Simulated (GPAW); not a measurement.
## InHO2 (Pnnm): the O K absorption edge

What does one-electron theory with a core hole give for the O K edge of InHO2 (Pnnm)?

Program: GPAW 26.7.0. Level of theory: X-ray absorption from dipole matrix elements to empty bands, plane-wave PAW LDA. Results are calculated unless marked as measured.

### Step 1. Set-up

It takes space group Pnnm (No. 58, orthorhombic). The conventional cell has a = 4.524 Å, b = 5.281 Å, c = 3.289 Å, α = 90.00°, β = 90.00°, γ = 90.00°. Nearest to In lie 6 O at 2.19 Å. O has 1 H at 1.21 Å and 3 In at 2.19 Å nearest. H has 2 O at 1.21 Å nearest. Farther neighbours and most contacts between anions are not listed.

Structure file:

```xyz
8
Lattice="4.5239 0.0000 0.0000 0.0000 5.2806 0.0000 0.0000 0.0000 3.2885" Properties=species:S:1:pos:R:3 pbc="T T T"
In    0.0000    0.0000    0.0000
In    2.2620    2.6403    1.6443
O     3.5271    3.3301    0.0000
O     0.9968    1.9505    0.0000
O     3.2588    0.6898    1.6443
O     1.2651    4.5908    1.6443
H     0.0000    2.6403    0.0000
H     2.2620    0.0000    1.6443
```

### Step 2. The field without a hole

The ground state comes first: it tells whether the system has a gap, which decides how the excited electron is treated.

Input file scf.py:

```python
import numpy as np
from ase import Atoms
from ase.parallel import parprint, paropen
from gpaw import GPAW, PW, FermiDirac, Mixer, MixerDif, setup_paths
from gpaw.test import gen
setup_paths.insert(0, '.')
gen('O', name='nch1s', xcname='LDA', corehole=(1, 0, 0), write_xml=True)
from gpaw.mpi import world
world.barrier()

atoms = Atoms('In2O4H2',
    cell=[[4.52393272, 0, 0],
     [0, 5.28057867, 0],
     [0, 0, 3.28850539]],
    scaled_positions=[[0, 0, 0],
     [0.5, 0.5, 0.5],
     [0.77965593, 0.63063137, 0],
     [0.22034407, 0.36936863, 0],
     [0.72034407, 0.13063137, 0.5],
     [0.27965593, 0.86936863, 0.5],
     [0, 0.5, 0],
     [0.5, 0, 0.5]],
    pbc=True)
atoms.calc = calc = GPAW(legacy_gpaw=True, mode=PW(500), xc='LDA', setups={2: 'nch1s'},
    kpts={'size': (6, 5, 8), 'gamma': True}, occupations=FermiDirac(0.05),
    charge=0, mixer=Mixer(0.1, 5, 50), maxiter=150,
    convergence={'density': 0.0001}, txt='scf.txt')
energy = atoms.get_potential_energy() + calc.get_reference_energy()
ef = calc.get_fermi_level()
out = dict(energy=energy, fermi=ef, forces=atoms.get_forces().tolist())
parprint(f'all-electron energy {energy:.4f} eV, Fermi level {ef:.4f} eV')
ev = np.array([[calc.get_eigenvalues(k, s) for k in range(len(calc.get_ibz_k_points()))] for s in range(calc.get_number_of_spins())])
out['homo'], out['lumo'], out['counts'] = ev[ev < ef].max(), ev[ev > ef].min(), sorted(set((ev < ef).sum((0, 2)).tolist()))
out['filled'] = (ev[:, 0] < ef).sum(1).tolist()
import json
with paropen('out.json', 'w') as f:
    json.dump(out, f)
```

Command:

```sh
OMP_NUM_THREADS=1 mpirun -n 4 gpaw python scf.py
```

Numbers of over 12 decimals in the logs are rounded to 6 here.

What it wrote:

```text
Input parameters:
  convergence: {density: 0.0001}
  kpts: {gamma: True,
         size: (6, 5, 8)}
  maxiter: 150
  mixer: {backend: pulay,
          beta: 0.1,
          method: separate,
          nmaxold: 5,
          weight: 50}
  mode: {ecut: 500.0,
         name: pw}
  occupations: {fixmagmom: False,
                name: fermi-dirac,
                width: 0.05}
  setups: {2: nch1s}

Initialize ...

[... PAW data sets ...]

Reference energy: -327804.471033  # eV

Spin-paired calculation

[... convergence settings ...]
Symmetries present (total): 2
  [... symmetry matrices ...]

240 k-points: 6 x 5 x 8 Monkhorst-Pack grid + [1/12,0.000000,1/16]
80 k-points in the irreducible part of the Brillouin zone
       k-points in crystal coordinates                weights
   0:     0.00000000    0.00000000    0.00000000          1/240
   1:     0.00000000    0.00000000    0.12500000          2/240
   2:     0.00000000    0.00000000    0.25000000          2/240
   3:     0.00000000    0.00000000    0.37500000          2/240
   4:     0.00000000    0.00000000    0.50000000          1/240
   5:     0.00000000    0.20000000    0.00000000          2/240
   6:     0.00000000    0.20000000    0.12500000          4/240
   7:     0.00000000    0.20000000    0.25000000          4/240
   8:     0.00000000    0.20000000    0.37500000          4/240
   9:     0.00000000    0.20000000    0.50000000          2/240
          ...
  79:     0.50000000    0.40000000    0.50000000          2/240

Wave functions: Plane wave expansion
  Cutoff energy: 500.000 eV
  Number of coefficients (min, max): 1968, 2028
  Pulay-stress correction: 0.000000 eV/Ang^3 (de/decut=0.000000)
  Using FFTW library
  Wavefunction extrapolation:
    Improved wavefunction reuse through dual PAW basis

Occupation numbers: Fermi-Dirac:
  width: 0.0500  # eV

Eigensolver
   Davidson(niter=2)

Densities:
  Coarse grid: 24*28*18 grid
  Fine grid: 48*56*36 grid
  Total Charge: 0.000000

Density mixing:
  Method: separate
  Backend: pulay
  Linear mixing parameter: 0.1
  old densities: 5
  Width of damping distribution: 1.1
  Damping of long wavelength oscillations: 50

[... Hamiltonian set-up ...]
Number of atoms: 8
Number of atomic orbitals: 36
Number of bands in calculation: 36
Number of valence electrons: 52
Bands to converge: occupied

... initialized

Initializing position-dependent things.

Density initialized from atomic densities
Creating initial wave functions:
  36 bands from LCAO basis set

Positions:
   0 In     0.000000    0.000000    0.000000    ( 0.0000,  0.0000,  0.0000)
   1 In     2.261966    2.640289    1.644253    ( 0.0000,  0.0000,  0.0000)
   2 O      3.527111    3.330099    0.000000    ( 0.0000,  0.0000,  0.0000)
   3 O      0.996822    1.950480    0.000000    ( 0.0000,  0.0000,  0.0000)
   4 O      3.258788    0.689809    1.644253    ( 0.0000,  0.0000,  0.0000)
   5 O      1.265145    4.590769    1.644253    ( 0.0000,  0.0000,  0.0000)
   6 H      0.000000    2.640289    0.000000    ( 0.0000,  0.0000,  0.0000)
   7 H      2.261966    0.000000    1.644253    ( 0.0000,  0.0000,  0.0000)

Unit cell:
           periodic     x           y           z      points  spacing
  1. axis:    yes    4.523933    0.000000    0.000000    24     0.1885
  2. axis:    yes    0.000000    5.280579    0.000000    28     0.1886
  3. axis:    yes    0.000000    0.000000    3.288505    18     0.1827

  Lengths:   4.523933   5.280579   3.288505
  Angles:   90.000000  90.000000  90.000000

Effective grid spacing dv^(1/3) = 0.1866

iter:   1   -52.954461
iter:   2   -50.471904   -1.17  -0.93
iter:   3   -47.999508   -0.72  -1.04
iter:   4   -47.894931   -2.43  -1.41
iter:   5   -47.860723   -2.73  -1.77
iter:   6   -47.862563   -3.21  -2.59
iter:   7   -47.854889c  -3.85  -2.41
iter:   8   -47.854695c  -4.67  -3.02
iter:   9   -47.854783c  -5.17  -3.35
iter:  10   -47.854649c  -5.45  -3.38
iter:  11   -47.854653c  -6.13  -4.03c
iter:  12   -47.854647c  -6.50  -4.03c
iter:  13   -47.854647c  -8.26c -4.65c

Converged after 13 iterations.

Dipole moment: (0.000000, -0.000000, -0.000000) |e|*Ang

Energy contributions relative to reference atoms: (reference = -327804.471033)

Kinetic:        +72.510859
Potential:      -66.543625
External:        +0.000000
XC:             -53.835078
Entropy (-ST):   -0.000000
Local:           +0.013197
SIC:             +0.000000
--------------------------
Free energy:    -47.854647
Extrapolated:   -47.854647

Showing only first 2 kpts
 Kpt  Band  Eigenvalues  Occupancy
  0    24      4.34986    2.00000
  0    25      4.41953    2.00000
  0    26      6.31809    0.00000
  0    27     11.04566    0.00000

  1    24      4.10439    2.00000
  1    25      4.30215    2.00000
  1    26      7.04508    0.00000
  1    27     11.27695    0.00000

Fermi level: 5.44552

Gap: 1.899 eV
Transition (v -> c):
  (s=0, k=0, n=25, [0.00, 0.00, 0.00]) -> (s=0, k=0, n=26, [0.00, 0.00, 0.00])
No difference between direct/indirect transitions

Forces in eV/Ang:
  0 In    0.00000    0.00000    0.00000
  1 In   -0.00000   -0.00000    0.00000
  2 O    -0.16642    0.09127    0.00000
  3 O     0.16642   -0.09127    0.00000
  4 O     0.16642    0.09127    0.00000
  5 O    -0.16642   -0.09127    0.00000
  6 H     0.00000   -0.00000    0.00000
  7 H     0.00000    0.00000    0.00000
Scalar-relativistic atomic LDA calculation for O (Oxygen, Z=8)
Core hole in 1s state (1s occupation: 2.0)
300 radial gridpoints.
|------------------------------------------------|
|------------------------------------------------|
[... the atom generator's iteration count ...]

Energy contributions:
-------------------------
Kinetic:      +74.266897
XC:            -7.772280
Potential:   -141.018865
-------------------------
Total:        -74.524248

state      eigenvalue         ekin         rmax
-----------------------------------------------
1s^2.0 :   -18.772897    28.821965        0.130
2s^2.0 :    -0.872866     3.204810        0.874
2p^4.0 :    -0.337925     2.553337        0.813
-----------------------------------------------
(units: Bohr and Hartree)

Generating PAW setup
Kinetic energy of the core from tauc = 57.689706
Cutoffs:
rc(s)=1.300
rc(p)=1.130
rc(d)=1.170
rc(vbar)=1.300
rc(comp)=1.260
rc(nct)=1.300

Kinetic energy of the core states: 57.643930
Charge: 0.0
Core electrons: 2.0
Valence electrons: 6.0
Pseudo-core charge: 0.000776
Shape function alpha=6.299
Pseudo-electron charge 5.666261
state    eigenvalue         norm
--------------------------------
2s(2) :    -0.872866     1.079797
*s    :     0.127134
2p(4) :    -0.337925     0.876472
*p    :     0.662075
*d    :     0.000000
--------------------------------

Diagonalizing with gridspacing h=0.050

state   all-electron     PAW
-------------------------------
2s:      -0.872866    -0.873954
2p:      -0.337925    -0.341740
*d:                    0.050276
*f:                    0.077289
-------------------------------
all-electron energy -327852.3257 eV, Fermi level 5.4455 eV
```

The job ended after 25 s (4 MPI ranks of Arm Neoverse V2, shared host; peak memory 0.23 GiB).

The mesh shows a gap of 1.90 eV, so the hole is first treated in a charged cell, without the excited electron.

### Step 3. Spectrum without a core hole, O atom 3

This cheap baseline ignores the attraction of the hole: it shows the absorber's empty states as they are in the ground state. The data set with a hole of occupation 0 only carries the core orbital.

The absorber has 1 H at 1.21 Å and 3 In at 2.19 Å (distorted tetrahedral, site symmetry m).

Input file xas.py:

```python
import numpy as np
from ase import Atoms
from ase.parallel import parprint, paropen
from gpaw import GPAW, PW, FermiDirac, Mixer, MixerDif, setup_paths
from gpaw.test import gen
setup_paths.insert(0, '.')
gen('O', name='nch1s', xcname='LDA', corehole=(1, 0, 0), write_xml=True)
from gpaw.mpi import world
world.barrier()

atoms = Atoms('In2O4H2',
    cell=[[4.52393272, 0, 0],
     [0, 5.28057867, 0],
     [0, 0, 3.28850539]],
    scaled_positions=[[0, 0, 0],
     [0.5, 0.5, 0.5],
     [0.77965593, 0.63063137, 0],
     [0.22034407, 0.36936863, 0],
     [0.72034407, 0.13063137, 0.5],
     [0.27965593, 0.86936863, 0.5],
     [0, 0.5, 0],
     [0.5, 0, 0.5]],
    pbc=True)
atoms.calc = calc = GPAW(legacy_gpaw=True, mode=PW(500), xc='LDA', setups={2: 'nch1s'},
    kpts={'size': (6, 5, 8), 'gamma': True}, occupations=FermiDirac(0.02),
    charge=0, mixer=Mixer(0.1, 5, 50), maxiter=150,
    convergence={'density': 0.0001}, txt='scf.txt')
energy = atoms.get_potential_energy() + calc.get_reference_energy()
ef = calc.get_fermi_level()
out = dict(energy=energy, fermi=ef, forces=atoms.get_forces().tolist())
parprint(f'all-electron energy {energy:.4f} eV, Fermi level {ef:.4f} eV')
ev = np.array([[calc.get_eigenvalues(k, s) for k in range(len(calc.get_ibz_k_points()))] for s in range(calc.get_number_of_spins())])
out['homo'], out['lumo'], out['counts'] = ev[ev < ef].max(), ev[ev > ef].min(), sorted(set((ev < ef).sum((0, 2)).tolist()))
out['filled'] = (ev[:, 0] < ef).sum(1).tolist()

from ase.units import Ha
from gpaw.xas import dipole_matrix_elements
nb = int(calc.get_number_of_electrons() / 2) + 50
top, nb = nb, nb + 8 + nb // 12
nscf = calc.fixed_density(kpts={'size': (5, 4, 7), 'gamma': True}, nbands=nb,
    convergence={'bands': top, 'eigenstates': 1e-5}, maxiter=60, txt='nscf.txt')
cell = atoms.cell.array
ops = [cell.T @ U.T @ np.linalg.inv(cell.T) for U in nscf.wfs.kd.symmetry.op_scc]
filled = [26]  # bands filled in the ground state, by spin
E = np.arange(-25, 34, 0.1)
fwhm = np.interp(E, [4, 25], [0.9, 3.5])
Y, X, zero, highest = 0, 0, 1e9, 1e9
for spin in range(nscf.get_number_of_spins()):
    wfs = nscf.wfs
    A = dipole_matrix_elements(wfs.setups[2])
    eps = np.zeros((wfs.kd.nibzkpts, nb))
    d = np.zeros((3, A.shape[1], wfs.kd.nibzkpts, nb), complex)
    for kpt in wfs.kpt_u:
        if kpt.s == spin and 2 in kpt.P_ani:
            eps[kpt.k] = kpt.eps_n * Ha
            d[:, :, kpt.k] = (kpt.weight * wfs.nspins / 2) ** 0.5 * np.inner(A, kpt.P_ani[2])
    world.sum(eps)
    world.sum(d)
    T = np.einsum('amkn,bmkn->abkn', d, d.conj()).real
    T = sum(np.einsum('ai,ijkn,bj->abkn', R, T, R) for R in ops) / len(ops)
    empty = np.ones_like(eps, bool) & (np.arange(nb) >= filled[spin])
    zero, highest = min(zero, eps[empty].min()), min(highest, eps[:, top - 1].min())
    lines = [(eps, T, empty)] if spin == 0 else lines + [(eps, T, empty)]
for eps, T, empty in lines:
    f = np.einsum('aakn->akn', T).reshape(3, -1)
    x = eps.ravel() - zero
    w = np.interp(x, E, fwhm) / 2.35482
    g = np.exp(-0.5 * ((E[:, None] - x) / w) ** 2) / (w * (2 * np.pi) ** 0.5)
    Y = Y + (f * empty.ravel()) @ g.T
    X = X + (f * ~empty.ravel()) @ g.T
out.update(E=E.round(2).tolist(), xas=Y.tolist(), xes=X.tolist(), zero=zero, valid=highest - zero, nk=len(eps), nb=nb)
for i in range(0, len(E), 10):
    parprint(f'{E[i]:7.2f}', *(f'{v:10.3e}' for v in Y[:, i]))
import json
with paropen('out.json', 'w') as f:
    json.dump(out, f)
```

Command:

```sh
OMP_NUM_THREADS=1 mpirun -n 4 gpaw python xas.py
```

What it wrote:

```text
Input parameters:
  convergence: {density: 0.0001}
  kpts: {gamma: True,
         size: (6, 5, 8)}
  maxiter: 150
  mixer: {backend: pulay,
          beta: 0.1,
          method: separate,
          nmaxold: 5,
          weight: 50}
  mode: {ecut: 500.0,
         name: pw}
  occupations: {fixmagmom: False,
                name: fermi-dirac,
                width: 0.02}
  setups: {2: nch1s}

Initialize ...

[...]
*p    :     0.662075
*d    :     0.000000
--------------------------------

Diagonalizing with gridspacing h=0.050

state   all-electron     PAW
-------------------------------
2s:      -0.872866    -0.873954
2p:      -0.337925    -0.341740
*d:                    0.050276
*f:                    0.077289
-------------------------------
all-electron energy -327852.3257 eV, Fermi level 4.9197 eV
[...]
32.00  6.641e-05  8.450e-05  6.600e-05
  33.00  6.716e-05  7.227e-05  6.757e-05
[key lines of the parts left out:]
Converged after 13 iterations.
Dipole moment: (0.000000, -0.000000, -0.000000) |e|*Ang
Free energy:    -47.854647
Fermi level: 4.91972
```

Elapsed: 48 s, on 4 MPI ranks; peak memory 0.32 GiB.

The O K spectrum, O atom 3, no core hole (energy from the lowest empty level; intensity scaled to a mean of 1 over the first 20 eV; polarised curves are means over the symmetry-equivalent atoms):

```tsv
E (eV)	isotropic	ε ∥ x	ε ∥ y	ε ∥ z
-2.0	0.00	0.00	0.00	0.00
-1.0	0.00	0.00	0.00	0.00
0.0	0.00	0.01	0.00	0.00
1.0	0.09	0.11	0.08	0.07
2.0	0.25	0.31	0.21	0.23
3.0	0.75	0.70	0.77	0.78
4.0	1.79	1.19	1.69	2.49
5.0	1.08	0.69	1.12	1.43
6.0	0.72	0.47	0.60	1.08
7.0	1.06	0.59	0.94	1.65
8.0	1.76	1.16	1.72	2.39
9.0	2.27	1.83	2.60	2.36
10.0	1.74	1.79	2.09	1.36
11.0	1.64	2.45	1.58	0.88
12.0	1.79	3.24	1.55	0.59
13.0	1.42	2.62	1.21	0.42
14.0	0.81	1.17	0.80	0.45
15.0	0.63	0.57	0.65	0.66
16.0	0.58	0.46	0.62	0.66
17.0	0.49	0.43	0.55	0.48
18.0	0.45	0.45	0.50	0.40
19.0	0.45	0.50	0.45	0.41
20.0	0.45	0.51	0.43	0.42
21.0	0.47	0.51	0.45	0.45
22.0	0.53	0.55	0.52	0.51
23.0	0.62	0.63	0.61	0.62
24.0	0.74	0.70	0.71	0.82
25.0	0.89	0.74	0.79	1.12
26.0	1.01	0.77	0.86	1.42
27.0	1.06	0.78	0.90	1.50
28.0	1.00	0.78	0.96	1.27
29.0	0.90	0.76	1.03	0.91
30.0	0.84	0.75	1.09	0.68
31.0	0.83	0.75	1.07	0.68
32.0	0.83	0.76	0.97	0.76
```

Main maxima below 24 eV (height): 4.1 eV (1.82), 8.8 eV (2.30) and 12.0 eV (1.79). A K edge sees empty p states on the absorber.

The same matrix elements for filled bands give the O K emission of O atom 3 (ground-state approximation; energy from the lowest empty level, largest value 1):

```tsv
E (eV)	emission
-24.00	0.00
-23.25	0.00
-22.50	0.00
-21.75	0.00
-21.00	0.00
-20.25	0.00
-19.50	0.00
-18.75	0.00
-18.00	0.00
-17.25	0.00
-16.50	0.00
-15.75	0.00
-15.00	0.00
-14.25	0.01
-13.50	0.03
-12.75	0.01
-12.00	0.00
-11.25	0.00
-10.50	0.00
-9.75	0.00
-9.00	0.00
-8.25	0.04
-7.50	0.28
-6.75	0.28
-6.00	0.18
-5.25	0.25
-4.50	0.41
-3.75	0.52
-3.00	0.68
-2.25	0.97
-1.50	0.19
-0.75	0.00
0.00	0.00
0.75	0.00
1.50	0.00
2.25	0.00
3.00	0.00
```

Emission maxima: -7.2 eV (0.33) and -2.4 eV (1.00).

### Step 4. Supercell without a hole, the energy reference

The photon energy needs a difference of total energies, so the cell and mesh of the coming hole run are first run without a hole.

Input file scf.py:

```python
import numpy as np
from ase import Atoms
from ase.parallel import parprint, paropen
from gpaw import GPAW, PW, FermiDirac, Mixer, MixerDif, setup_paths
from gpaw.test import gen
setup_paths.insert(0, '.')
gen('O', name='nch1s', xcname='LDA', corehole=(1, 0, 0), write_xml=True)
from gpaw.mpi import world
world.barrier()

atoms = Atoms('In8O16H8',
    cell=[[-4.52393272, 5.28057867, 0],
     [-4.52393272, -5.28057867, 0],
     [4.52393272, 0, 6.57701078]],
    scaled_positions=[[0, 0, 0],
     [0.5, 0.5, 0],
     [0.25, 0.25, 0.5],
     [0.75, 0.75, 0.5],
     [0.125, 0.625, 0.25],
     [0.625, 0.125, 0.25],
     [0.375, 0.875, 0.75],
     [0.875, 0.375, 0.75],
     [0.92548772, 0.29485635, 0],
     [0.42548772, 0.79485635, 0],
     [0.17548772, 0.54485635, 0.5],
     [0.67548772, 0.04485635, 0.5],
     [0.07451228, 0.70514365, 0],
     [0.57451228, 0.20514365, 0],
     [0.32451228, 0.95514365, 0.5],
     [0.82451228, 0.45514365, 0.5],
     [0.83014365, 0.69951228, 0.25],
     [0.33014365, 0.19951228, 0.25],
     [0.08014365, 0.94951228, 0.75],
     [0.58014365, 0.44951228, 0.75],
     [0.41985635, 0.55048772, 0.25],
     [0.91985635, 0.05048772, 0.25],
     [0.66985635, 0.80048772, 0.75],
     [0.16985635, 0.30048772, 0.75],
     [0.25, 0.75, 0],
     [0.75, 0.25, 0],
     [0.5, 0, 0.5],
     [0, 0.5, 0.5],
     [0.875, 0.875, 0.25],
     [0.375, 0.375, 0.25],
     [0.125, 0.125, 0.75],
     [0.625, 0.625, 0.75]],
    pbc=True)
atoms.calc = calc = GPAW(legacy_gpaw=True, mode=PW(500), xc='LDA', setups={8: 'nch1s'},
    kpts={'size': (3, 3, 3), 'gamma': True}, occupations=FermiDirac(0.02),
    charge=0, mixer=Mixer(0.1, 5, 50), maxiter=150,
    convergence={'density': 0.0001}, txt='scf.txt')
energy = atoms.get_potential_energy() + calc.get_reference_energy()
ef = calc.get_fermi_level()
out = dict(energy=energy, fermi=ef, forces=atoms.get_forces().tolist())
parprint(f'all-electron energy {energy:.4f} eV, Fermi level {ef:.4f} eV')
ev = np.array([[calc.get_eigenvalues(k, s) for k in range(len(calc.get_ibz_k_points()))] for s in range(calc.get_number_of_spins())])
out['homo'], out['lumo'], out['counts'] = ev[ev < ef].max(), ev[ev > ef].min(), sorted(set((ev < ef).sum((0, 2)).tolist()))
out['filled'] = (ev[:, 0] < ef).sum(1).tolist()
import json
with paropen('out.json', 'w') as f:
    json.dump(out, f)
```

Command:

```sh
OMP_NUM_THREADS=1 mpirun -n 4 gpaw python scf.py
```

What it wrote:

```text
Input parameters:
  convergence: {density: 0.0001}
  kpts: {gamma: True,
         size: (3, 3, 3)}
  maxiter: 150
  mixer: {backend: pulay,
          beta: 0.1,
          method: separate,
          nmaxold: 5,
          weight: 50}
  mode: {ecut: 500.0,
         name: pw}
  occupations: {fixmagmom: False,
                name: fermi-dirac,
                width: 0.02}
  setups: {8: nch1s}

Initialize ...

[...]
warnings.warn(
<dir> UserWarning: Using symmetrized grid: (42,42,42).

  warnings.warn('Using symmetrized grid: ({},{},{}).\n'.format(*N_c))
<dir> UserWarning: Using symmetrized grid: (42,42,42).

  warnings.warn('Using symmetrized grid: ({},{},{}).\n'.format(*N_c))
<dir> UserWarning: Using symmetrized grid: (42,42,42).

  warnings.warn('Using symmetrized grid: ({},{},{}).\n'.format(*N_c))
all-electron energy -1311409.3101 eV, Fermi level 4.9398 eV
[key lines of the parts left out:]
Converged after 13 iterations.
Dipole moment: (0.000000, -0.000000, -0.000000) |e|*Ang
Free energy:   -191.425956
Fermi level: 4.93975
```

It took 98 s on 4 MPI ranks; peak memory 0.4 GiB.

Reference energy: -1311409.310 eV with the cores included.

[end of part 1 of 3]

[Banner, clock and machine lines of the logs are left out without a mark of their own.]

[Logs are printed without paths, hosts, clocks, repeated set-up lines and the standing remarks that a program may print on its own settings, such as how far it seeks lower states.]

[Hosts, paths, dates, database ids (printed as entryN), source tags and the programs' standing remarks are cut or masked in the printed files.]

[Lists of maxima count a maximum above −3 eV only where it reaches 4 % of the highest in the window and stands out from its surroundings by 2 % of it (1.5 % where it reaches 55 %); shoulders and weaker maxima are passed over, and of the rest the first, up to two pre-edge ones and the few strongest are named.]
